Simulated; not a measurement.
Computed results, one entry a study.

Quasiparticle gap of P (layers cut from the bulk crystal). The cell holds 4 atoms: 4 P. Cell: a = 4.440 Å, b = 3.297 Å, c = 27.400 Å, α = 90.0°, β = 90.0°, γ = 90.0°. It derives from P. Vacuum lies along c. The calculation used G0W0 on HSE06, plane waves, PAW (and 1 further level or step), with cutoff 420 eV, 6×8×1 k-mesh, default PAW, empty bands 302, screening cutoff 48 eV, screening contour deformation, QP bands (v2, c2) in one of its runs. The HSE06 gap is 1.41 eV, direct, the G0W0 gap on the mesh is 1.96 eV, from k = Γ to k = Γ and the GW settings are 6×8×1 mesh, 302 empty bands, screening to 48 eV. The known limits are not at the basis limit; coarse mesh for a sheet. It took 2 runs, 4.1 min in all on 1 × NVIDIA H100 80GB HBM3 (shared by 6 runs) with 3 threads of AMD EPYC 7R13 (Zen 3), shared host (the runs of this entry). The correction moves the gap on the mesh from 1.40 eV to 1.96 eV (+0.57 eV): the valence edge shifts by −0.05 eV and the conduction edge by +0.52 eV on the run's own scale; in a sheet such absolute shifts are far from their band limit. Z is 0.76 and 0.77 at the edges, as usual for well-defined quasiparticles. In doubt: masses and optical values from hybrid runs of this build are listed as unsure (in some of the runs), which bears on the screening that GW takes from such a start. Values taken over the cell's volume include its vacuum. The structure was relaxed with PBE-D3(BJ). Limits: coarse mesh for a sheet. Bands and cutoff are finite, so the gap is not at the basis limit. The miss can reach some tenths of an eV and take either sign; the mesh is an error of its own. The mesh in the plane is coarse for a sheet; gap and any exciton binding can still move on denser ones.

[Runs of the session that timed out or met a known fault of the program may be left out.]

[Cells called generated may have been cut or substituted from an entry of the Crystallography Open Database or the Materials Project.]

[Hosts, paths, dates, database ids (printed as entryN), source tags and the programs' standing remarks are cut or masked in the printed files.]
